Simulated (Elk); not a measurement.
# KTiS2: a list in the functional

Aim: see how far moments and order energies of KTiS2 move with the functional, and what each set costs.

Calculated with Elk 11.2.3 (patched build); several functionals; all-electron APW+lo, Dirac cores, scalar-relativistic bands.

## Step 1: The starting structure

Symmetry: R-3m, No. 166, trigonal system. Conventional cell: a = 3.663 Å, b = 3.663 Å, c = 21.891 Å, α = 90.00°, β = 90.00°, γ = 120.00°. Nearest to K lie 6 S at 3.10 Å. Nearest to Ti lie 6 S at 2.52 Å. Nearest to S lie 3 Ti at 2.52 Å and 3 K at 3.10 Å. Farther neighbours and most contacts between anions are not listed.

As a file:

```cif
data_structure
_symmetry_space_group_name_H-M 'P 1'
_symmetry_Int_Tables_number 1
_cell_length_a 7.5971
_cell_length_b 7.5971
_cell_length_c 7.5971
_cell_angle_alpha 27.897
_cell_angle_beta 27.897
_cell_angle_gamma 27.897
_cell_volume 84.77
loop_
_atom_site_label
_atom_site_type_symbol
_atom_site_fract_x
_atom_site_fract_y
_atom_site_fract_z
_atom_site_occupancy
K1 K 0.50000 0.50000 0.50000 1
Ti2 Ti 0.00000 0.00000 0.00000 1
S3 S 0.72947 0.72947 0.72947 1
S4 S 0.27053 0.27053 0.27053 1
```

The cell comes from a database of computed structures and need not be the stable phase.

## Step 2: Set 1 (LDA (Perdew-Wang)), start ferro +

Each set takes another functional on the same cell and mesh.

Moments are seeded by fields in the spheres (the last three columns under atoms), set against the wanted direction and reduced each loop.

The input, elk.in:

```
tasks
  0

xctype
  3

rgkmax
  7.0

nempty
  14

swidth
  0.002

reducebf
  0.6

epsengy
  1e-05

maxscl
  100

lmaxi
  3

spinpol
  .true.

sppath
  './'

avec
  3.46061378413 1.99798629970 13.78908614460
  -3.46061378413 1.99798629970 13.78908614460
  0.00000000000 -3.99597259960 13.78908614460

atoms
  3
  'K.in'
  1
  0.5000000000 0.5000000000 0.5000000000   0.000000 0.000000 0.000000
  'Ti.in'
  1
  0.0000000000 0.0000000000 0.0000000000   0.000000 0.000000 -0.150000
  'S.in'
  2
  0.7294740000 0.7294740000 0.7294740000   0.000000 0.000000 0.000000
  0.2705260000 0.2705260000 0.2705260000   0.000000 0.000000 0.000000

ngridk
  6 6 6

dft+u
  1 1
  2 2 0.143322 0.033074
```

The run is started by

```
$ OMP_NUM_THREADS=4 elk
```

Numbers of over 12 decimals in the logs are rounded to 6 here.

Output:

```text
Warning(gndstate): forces or DFT+U at lmaxo under 8 : 6
  [figures from our tests cut]: type lmaxo 8 and lmaxapw 10

--- INFO.OUT ---
┌─────────────────────────┐
│ Elk code version 11.2.3 │
└─────────────────────────┘

All units are atomic (Hartree, Bohr, etc.)

┌─────────────────────────────────────────────────┐
│ Ground-state run starting from atomic densities │
└─────────────────────────────────────────────────┘

Lattice vectors :
   3.460613784       1.997986300       13.78908614
  -3.460613784       1.997986300       13.78908614
   0.000000000      -3.995972600       13.78908614

Species : 1 (K)
 parameters loaded from : K.in
 name : potassium
 nuclear charge    :   -19.00000000
 electronic charge :    19.00000000
 atomic mass :    71271.84090
 muffin-tin radius :    2.400000000
 number of radial points in muffin-tin :    497
 inner part over the whole radius :   0.9891652203E-02
 number on inner part of muffin-tin    :    349
 approximate nuclear radius :   0.6514746337E-04
 number of mesh points to nuclear radius :    160
 atomic positions (lattice), magnetic fields (Cartesian) :
  1 :   0.00000000  0.00000000  0.00000000    0.00000000  0.00000000  0.00000000

Species : 2 (Ti)
 parameters loaded from : Ti.in
 name : titanium
 nuclear charge    :   -22.00000000
 electronic charge :    22.00000000
 atomic mass :    87256.20317
 muffin-tin radius :    2.400000000
 number of radial points in muffin-tin :    497
 inner part over the whole radius :   0.9985722337E-02
 number on inner part of muffin-tin    :    350
 approximate nuclear radius :   0.6805665174E-04
 number of mesh points to nuclear radius :    163
 atomic positions (lattice), magnetic fields (Cartesian) :
  1 :   0.50000000  0.50000000  0.50000000    0.00000000  0.00000000 -0.15000000

Species : 3 (S)
 parameters loaded from : S.in
 name : sulphur
 nuclear charge    :   -16.00000000
 electronic charge :    16.00000000
 atomic mass :    58450.91931
 muffin-tin radius :    2.200000000
 number of radial points in muffin-tin :    397
 inner part over the whole radius :   0.9701357800E-02
 number on inner part of muffin-tin    :    277
 approximate nuclear radius :   0.6195814986E-04
 number of mesh points to nuclear radius :    126
 atomic positions (lattice), magnetic fields (Cartesian) :
  1 :   0.22947400  0.22947400  0.22947400    0.00000000  0.00000000  0.00000000
  2 :  -0.22947400 -0.22947400 -0.22947400    0.00000000  0.00000000  0.00000000

Total number of atoms per unit cell :    4
Total muffin-tin volume :    205.0161478
 ratio of muffin-tin to unit cell volume :   0.3583898443

Spin treatment :
 spin-polarised
 global magnetic field (Cartesian) :    0.000000000       0.000000000       0.000000000
 collinear magnetisation in z-direction

Number of Bravais lattice symmetries :   12
Number of crystal symmetries         :   12
Crystal has inversion symmetry
Real symmetric eigensolver will be used

k-point grid :      6     6     6
k-point offset :    0.000000000       0.000000000       0.000000000
k-point set is reduced with full crystal symmetry group
Total number of k-points :       32

Muffin-tin radius times maximum |G+k| :    7.000000000
 using average radius
Maximum |G+k| for APW functions       :    3.043478261
Maximum (1/2)|G+k|²                   :    4.631379962
Maximum |G| for potential and density :    12.00000000
Constant for pseudocharge density :    7
 order of it for each species :   14  14  14
 order of it for pair densities of each species (exact exchange by exxq0 0: 14) :   11  11   8
Radial integration step length :    1

G-vector grid sizes :     56    56    56
Number of G-vectors :    16703

Maximum angular momentum used for
 APW functions            :    8
 outer part of muffin-tin :    6
 inner part of muffin-tin :    3

Number of empty states         :     56
Total number of valence states :    146
Total number of core states    :     40

Third-order local-orbitals added for an l without core states : T
Total number of local-orbitals :     36

Exchange-correlation functional :      3     0     0
 Perdew-Wang/Ceperley-Alder, Phys. Rev. B 45, 13244 (1992)
 gradient requirement :    0
 local density approximation (LDA)

DFT+U calculation
 fully localised limit (FLL)
 see Phys. Rev. B 52, R5467 (1995)
 species : 2 (Ti), l = 2, U =   0.14332200, J =   0.03307400

Smearing type :    3
 Fermi-Dirac
Smearing width :   0.2000000000E-02
Effective electronic temperature (K) :    631.5500496

Mixing type :    3
 Broyden mixing, J. Phys. A: Math. Gen. 17, L317 (1984)

Kohn-Sham potential initialised from atomic data

┌──────────────────────────────┐
│ Self-consistent loop started │
└──────────────────────────────┘

┌─────────────────┐
│ Loop number : 1 │
└─────────────────┘

Energies :
 Fermi                       :     0.104096
 sum of occupied eigenvalues :     -1296.6659709900
 electron kinetic            :      2261.3282741470
 core electron kinetic       :      2130.7152250327
 Coulomb                     :     -4389.6566332209
 Coulomb potential           :     -3392.9130130417
 nuclear-nuclear             :     -347.76765101476
 electron-nuclear            :     -4699.7274727738
 Hartree                     :      657.83849056770
 Madelung                    :     -2693.2001267000
 xc potential                :     -165.05180441735
 xc effective B-field        :    -0.14274672682001E-01
 external B-field            :      0.000000
 exchange                    :     -115.27056272307
 correlation                 :     -5.812909
 DFT+U                       :     0.19160274316469E-01
 electron entropic           :    -0.54980328240130E-03
 total energy                :     -2249.3932206827
 (external B-field energy excluded from total)

Density of states at Fermi energy :    39.21354273
 (states/Hartree/unit cell)

Estimated indirect band gap :   0.4228910215E-02
 from k-point 9 to k-point 12
Estimated direct band gap   :   0.5982136911E-02
 at k-point 31

Charges :
 core                        :    40.00000000
 valence                     :    33.00000000
 interstitial                :    5.817043188
 muffin-tins (core leakage)
  species : 1 (K)
   atom 1                    :    17.56258917     ( -0.3351767656E-05)
  species : 2 (Ti)
   atom 1                    :    19.96018766     ( -0.3536558250E-05)
  species : 3 (S)
   atom 1                    :    14.83008999     (  0.6445021506E-04)
   atom 2                    :    14.83008999     (  0.6445021506E-04)
 total in muffin-tins        :    67.18295681
 total calculated charge     :    72.99865603
 total charge                :    73.00000000
 error                       :   0.1343974416E-02

Moments :
 interstitial                :   0.1951468307
 muffin-tins
  species : 1 (K)
   atom 1                    :   0.6807474154E-03
  species : 2 (Ti)
   atom 1                    :   0.8418688659
  species : 3 (S)
   atom 1                    :  -0.2384836399E-01
   atom 2                    :  -0.2384836399E-01
 total in muffin-tins        :   0.7948528853
 total moment                :   0.9899997160

[... earlier loops left out ...]

┌──────────────────┐
│ Loop number : 27 │
└──────────────────┘

Energies :
 Fermi                       :     0.200693
 sum of occupied eigenvalues :     -1290.1544928737
 electron kinetic            :      2262.7646207215
 core electron kinetic       :      2130.8593958808
 Coulomb                     :     -4390.4350600767
 Coulomb potential           :     -3392.7484711208
 nuclear-nuclear             :     -347.76765101476
 electron-nuclear            :     -4701.4406859988
 Hartree                     :      658.77327693684
 Madelung                    :     -2694.0608245163
 xc potential                :     -160.14865792317
 xc effective B-field        :    -0.21984573782133E-01
 external B-field            :      0.000000
 exchange                    :     -115.31077756678
 correlation                 :     -5.811609
 DFT+U                       :     0.42095961534868E-01
 electron entropic           :    -0.36397794576406E-05
 total energy                :     -2248.7507334384
 (external B-field energy excluded from total)

Density of states at Fermi energy :   0.1111433606
 (states/Hartree/unit cell)

Estimated indirect band gap :   0.2390126954E-01
 from k-point 30 to k-point 13
Estimated direct band gap   :   0.3432066426E-01
 at k-point 30

Charges :
 core                        :    40.00000000
 valence                     :    33.00000000
 interstitial                :    5.994105785
 muffin-tins (core leakage)
  species : 1 (K)
   atom 1                    :    17.61906139     ( -0.3353297743E-05)
  species : 2 (Ti)
   atom 1                    :    20.21653844     ( -0.3536584526E-05)
  species : 3 (S)
   atom 1                    :    14.58514720     (  0.6434680073E-04)
   atom 2                    :    14.58514720     (  0.6434680073E-04)
 total in muffin-tins        :    67.00589422
 total calculated charge     :    72.99863620
 total charge                :    73.00000000
 error                       :   0.1363796363E-02

Moments :
 interstitial                :  -0.1690699361
 muffin-tins
  species : 1 (K)
   atom 1                    :  -0.2877637732E-02
  species : 2 (Ti)
   atom 1                    :  -0.8347564649
  species : 3 (S)
   atom 1                    :   0.3407962883E-02
   atom 2                    :   0.3407962883E-02
 total in muffin-tins        :  -0.8308181769
 total moment                :  -0.9998881130

┌──────────────────────────────┐
│ Self-consistent loop stopped │
└──────────────────────────────┘

Warning : forces or DFT+U at lmaxo under 8 : 6

Wrote STATE.OUT
```

Elapsed: 1.9 min, on 4 threads of Arm Neoverse V1, shared host; peak memory 0.17 GiB; 7 min of CPU time.

Spin moment in the muffin-tin sphere by atom:

| atom | spin moment in the muffin-tin sphere (μB) |
| --- | --- |
| K1 | -0.003 |
| Ti2 | -0.835 |
| S3 | 0.003 |
| S4 | 0.003 |

Read from the output:

```yaml
magnetization: -0.9999 μB
final_state: ferromagnetic
```

The seeded moments ended reversed as a whole, which leaves the pattern as it was.

After 27 cycles the largest moment stands at 0.835 μB.

## Step 3: Set 2 (PBE), start ferro +

Changes to elk.in since step 2:

```diff
@@ -4,3 +4,3 @@
 xctype
-  3
+  20
```

The run is started by

```
$ OMP_NUM_THREADS=4 elk
```

Output:

```text
Warning(gndstate): forces or DFT+U at lmaxo under 8 : 6
  [figures from our tests cut]: type lmaxo 8 and lmaxapw 10

--- INFO.OUT ---
┌─────────────────────────┐
│ Elk code version 11.2.3 │
└─────────────────────────┘

All units are atomic (Hartree, Bohr, etc.)

┌─────────────────────────────────────────────────┐
│ Ground-state run starting from atomic densities │
└─────────────────────────────────────────────────┘

Lattice vectors :
   3.460613784       1.997986300       13.78908614
  -3.460613784       1.997986300       13.78908614
   0.000000000      -3.995972600       13.78908614

Species : 1 (K)
 muffin-tin radius :    2.400000000
 atomic positions (lattice), magnetic fields (Cartesian) :
  1 :   0.00000000  0.00000000  0.00000000    0.00000000  0.00000000  0.00000000

Species : 2 (Ti)
 muffin-tin radius :    2.400000000
 atomic positions (lattice), magnetic fields (Cartesian) :
  1 :   0.50000000  0.50000000  0.50000000    0.00000000  0.00000000 -0.15000000

Species : 3 (S)
 muffin-tin radius :    2.200000000
 atomic positions (lattice), magnetic fields (Cartesian) :
  1 :   0.22947400  0.22947400  0.22947400    0.00000000  0.00000000  0.00000000
  2 :  -0.22947400 -0.22947400 -0.22947400    0.00000000  0.00000000  0.00000000

Total number of atoms per unit cell :    4
Total muffin-tin volume :    205.0161478
 ratio of muffin-tin to unit cell volume :   0.3583898443

Spin treatment :
 spin-polarised
 global magnetic field (Cartesian) :    0.000000000       0.000000000       0.000000000
 collinear magnetisation in z-direction

Number of Bravais lattice symmetries :   12
Number of crystal symmetries         :   12
Crystal has inversion symmetry
Real symmetric eigensolver will be used

k-point grid :      6     6     6
[...]
electron-nuclear            :     -4709.8350803726
 Hartree                     :      659.78861771590
 Madelung                    :     -2698.2630721655
 xc potential                :     -164.35970889866
 xc effective B-field        :    -0.32584085276746E-01
 external B-field            :      0.000000
 exchange                    :     -124.06183826308
 correlation                 :     -2.976434
 DFT+U                       :     0.44868351809742E-01
 electron entropic           :    -0.15198984012402E-06
 total energy                :     -2254.4647857704
 (external B-field energy excluded from total)

Density of states at Fermi energy :   0.3164007796E-02
 (states/Hartree/unit cell)

Estimated indirect band gap :   0.3869980653E-01
 from k-point 30 to k-point 13
Estimated direct band gap   :   0.4717053804E-01
 at k-point 30

Charges :
 core                        :    40.00000000
 valence                     :    33.00000000
 interstitial                :    5.936175157
 muffin-tins (core leakage)
  species : 1 (K)
   atom 1                    :    17.63155739     ( -0.1013824633E-06)
  species : 2 (Ti)
   atom 1                    :    20.19059231     ( -0.2204341971E-06)
  species : 3 (S)
   atom 1                    :    14.62083757     (  0.7098993373E-04)
   atom 2                    :    14.62083757     (  0.7098993373E-04)
 total in muffin-tins        :    67.06382484
 total calculated charge     :    72.99856995
 total charge                :    73.00000000
 error                       :   0.1430047634E-02

Moments :
 interstitial                :  -0.1576611914
 muffin-tins
  species : 1 (K)
   atom 1                    :  -0.1898247986E-02
  species : 2 (Ti)
   atom 1                    :  -0.8544539165
  species : 3 (S)
   atom 1                    :   0.6967725978E-02
   atom 2                    :   0.6967725978E-02
 total in muffin-tins        :  -0.8424167125
 total moment                :   -1.000077904

┌──────────────────────────────┐
│ Self-consistent loop stopped │
└──────────────────────────────┘

Warning : forces or DFT+U at lmaxo under 8 : 6

Wrote STATE.OUT
```

The job ended after 2.5 min (4 threads; peak memory 0.29 GiB; 9.5 min of CPU time).

Spin moment in the muffin-tin sphere by atom:

```
atom  spin moment in the muffin-tin sphere (μB)
  K1                                     -0.002
 Ti2                                     -0.854
  S3                                      0.007
  S4                                      0.007
```

Numbers from this step:

```yaml
magnetization: -1.000 μB
final_state: ferromagnetic
```

The seeded moments ended reversed as a whole, which leaves the pattern as it was.

The largest moment moves by +0.02 μB from set 1, at 1.3 times its CPU time.

## Step 4: Set 3 (PBEsol), start ferro +

Changes to elk.in since step 3:

```diff
@@ -4,3 +4,3 @@
 xctype
-  20
+  22
```

The run is started by

```
$ OMP_NUM_THREADS=4 elk
```

Output:

```text
Warning(gndstate): forces or DFT+U at lmaxo under 8 : 6
  [figures from our tests cut]: type lmaxo 8 and lmaxapw 10

--- INFO.OUT ---
┌─────────────────────────┐
│ Elk code version 11.2.3 │
└─────────────────────────┘

All units are atomic (Hartree, Bohr, etc.)

┌─────────────────────────────────────────────────┐
│ Ground-state run starting from atomic densities │
└─────────────────────────────────────────────────┘

Lattice vectors :
   3.460613784       1.997986300       13.78908614
  -3.460613784       1.997986300       13.78908614
[...]
error                       :   0.1400554486E-02

Moments :
 interstitial                :  -0.1675658462
 muffin-tins
  species : 1 (K)
   atom 1                    :  -0.2223715496E-02
  species : 2 (Ti)
   atom 1                    :  -0.8457515533
  species : 3 (S)
   atom 1                    :   0.7740386008E-02
   atom 2                    :   0.7740386008E-02
 total in muffin-tins        :  -0.8324944968
 total moment                :   -1.000060343

┌──────────────────────────────┐
│ Self-consistent loop stopped │
└──────────────────────────────┘

Warning : forces or DFT+U at lmaxo under 8 : 6

Wrote STATE.OUT

[key lines of the parts left out:]
total energy                :     -2251.4616189590
```

Elapsed: 2.6 min, on 4 threads; peak memory 0.3 GiB; 9.9 min of CPU time.

Numbers from this step:

```
magnetization  : -1.000 μB
final state    : ferromagnetic
largest moment : 0.8458 μB
```

The seeded moments ended reversed as a whole, which leaves the pattern as it was.

The largest moment moves by -0.01 μB from set 2, at 1.0 times its CPU time.

[end of part 1 of 2]

[Logs and program files are shortened in this print: banners, set-up blocks, solver, clock and traceback lines can be left out without a mark of their own.]

[Logs are printed without paths, hosts, clocks, repeated set-up lines and the standing remarks that a program may print on its own settings, such as how far it seeks lower states.]

[Hosts, paths, dates, database ids (printed as entryN), source tags and the programs' standing remarks are cut or masked in the printed files.]

[Where a cell is said to come from a database of computed structures, the database is the Materials Project.]
